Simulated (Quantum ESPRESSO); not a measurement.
Records of electronic-structure calculations. Some values are withheld and marked by numbers in brackets.

```cif
data_cao
_symmetry_space_group_name_H-M 'Fm-3m'
_symmetry_Int_Tables_number 225
_cell_length_a 4.7074
_cell_length_b 4.7074
_cell_length_c 4.7074
_cell_angle_alpha 90.000
_cell_angle_beta 90.000
_cell_angle_gamma 90.000
_cell_volume 104.31
loop_
_atom_site_label
_atom_site_type_symbol
_atom_site_symmetry_multiplicity
_atom_site_Wyckoff_symbol
_atom_site_fract_x
_atom_site_fract_y
_atom_site_fract_z
_atom_site_occupancy
Ca1 Ca 4 a 0.00000 0.00000 0.00000 1
O1 O 4 b 0.00000 0.50000 0.00000 1
_calc_subject 'CaO (Lime): modes at Γ and the response to a field'
_calc_method 'DFT LDA, scalar-relativistic, plane waves, JTH PAW pseudopotentials'
_calc_program 'Quantum ESPRESSO 7.5'
_calc_settings_of_one_run 'cutoff 60 Ry, 8×8×8 k-mesh, fixed occupations, response threshold 1.00e-18, field response on, q point (0, 0, 0)'
_calc_notes 'These are harmonic frequencies at zero temperature: anharmonic shifts and linewidths and thermal expansion are left out.'
_calc_space_group_after_relaxation 'Fm-3m'
_calc_volume_per_atom '13.0 Å³'
_calc_gap_on_the_k_mesh '3.44 eV'
_calc_highest_optical_zone_centre_mode_no_lo_to_term '290.6 cm⁻¹'
_calc_highest_mode_moved_by_the_lo_to_term '[1]'
_calc_mean_high_frequency_dielectric_constant '3.88'
_calc_largest_born_charge_in_size_third_of_the_trace '2.37 e'
_calc_mean_static_dielectric_constant '14.9'
_calc_imaginary_optical_modes_at_the_zone_centre_no_q_mesh_in_this_session 'none'
```

**Question.** What are the withheld values?

[1] highest mode moved by the LO-TO term (CaO (Lime)): 569.1 cm⁻¹. Along the directions run, the highest mode that the macroscopic field moves lies at 569 cm⁻¹.

Wall times in the study that this comes from, which may hold more runs than are used here (LDA, CaO, 2 atoms), on shared hosts:

| program | run | k-mesh | cutoff | hardware | runs | wall time |
| --- | --- | --- | --- | --- | --- | --- |
| Quantum ESPRESSO's pw.x | SCF | 6×6×6 | 60 Ry | 4 MPI ranks of Arm Neoverse V1 | 1 | 3 s |
| Quantum ESPRESSO's pw.x | cell relaxation | 8×8×8 | 72 Ry | 4 MPI ranks of Arm Neoverse V1 | 1 | 39 s |
| Quantum ESPRESSO's pw.x | SCF | 8×8×8 | 60 Ry | 4 MPI ranks of Arm Neoverse V1 | 5 | 5.2 to 8.5 s each |
| Quantum ESPRESSO's ph.x | phonons by linear response | 8×8×8 | 60 Ry | 4 MPI ranks of Arm Neoverse V1 | 5 | 49 to 51 s each |
| Quantum ESPRESSO's dynmat.x | zone-centre modes, IR and Raman | 8×8×8 | 60 Ry | 1 thread of Arm Neoverse V1 | 2 | 0.45 s each |

Each time is that of one step. Some steps read the files of earlier runs, which need not all be listed here.

[Host names and launcher messages were left out of these logs when they were recorded.]

[Logs are printed without paths, hosts, clocks, repeated set-up lines and the standing remarks that a program may print on its own settings, such as how far it seeks lower states.]

[Hosts, paths, dates, database ids (printed as entryN), source tags and the programs' standing remarks are cut or masked in the printed files.]
